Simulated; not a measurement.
Entries from a set of simulations; values are calculated unless marked as measured.

```cif
data_sirh
_symmetry_space_group_name_H-M 'Pm-3m'
_symmetry_Int_Tables_number 221
_cell_length_a 2.9473
_cell_length_b 2.9473
_cell_length_c 2.9473
_cell_angle_alpha 90.000
_cell_angle_beta 90.000
_cell_angle_gamma 90.000
_cell_volume 25.60
loop_
_atom_site_label
_atom_site_type_symbol
_atom_site_symmetry_multiplicity
_atom_site_Wyckoff_symbol
_atom_site_fract_x
_atom_site_fract_y
_atom_site_fract_z
_atom_site_occupancy
Si1 Si 1 b 0.50000 0.50000 0.50000 1
Rh1 Rh 1 a 0.00000 0.00000 0.00000 1
_calc_subject 'Lattice dynamics of SiRh (Pm-3m)'
_calc_method 'DFT PBEsol, scalar-relativistic, plane waves, PAW; PAW set soft_1'
_calc_program 'unnamed code'
_calc_settings_of_one_run 'cutoff 420 eV, 16×16×16 k-mesh, 4×4×4 q-mesh, Methfessel-Paxton occupations, smearing width 0.2 eV, PAW set soft 1'
_calc_cost '4 runs, 5.5 min in all on 4 threads of Arm Neoverse V1, shared host (the runs of this entry)'
_calc_notes 'The program’s warnings: vibrations at or below zero. With no gap, or one that is small against the smearing, the frequencies hang on the k mesh and the smearing, most of all near Kohn anomalies. The phonon runs are without spin polarisation, although the cell has an odd electron count. The PAW files were made for PBE and serve the other functionals too. These are harmonic frequencies at zero temperature: anharmonic shifts, linewidths and thermal expansion are left out.'
_calc_space_group_after_relaxation_within_0p01_a 'Pm-3m'
_calc_volume_per_atom '12.8 Å³'
_calc_electronic_character 'no gap on this mesh'
_calc_highest_optical_mode_at_the_zone_centre_no_lo_to_term '195 cm⁻¹'
_calc_lowest_optical_zone_centre_mode '195 cm⁻¹'
_calc_lowest_mode_on_the_q_mesh_acoustic_modes_at_gamma_apart '-117 cm⁻¹'
_calc_highest_frequency_on_the_path_or_at_a_solved_wavevector '355 cm⁻¹'
_calc_imaginary_modes_on_the_4x4x4_q_mesh 'yes'
```

[Logs are printed without paths, hosts, clocks, repeated set-up lines and the standing remarks that a program may print on its own settings, such as how far it seeks lower states.]

[Hosts, paths, dates, database ids (printed as entryN), source tags and the programs' standing remarks are cut or masked in the printed files.]
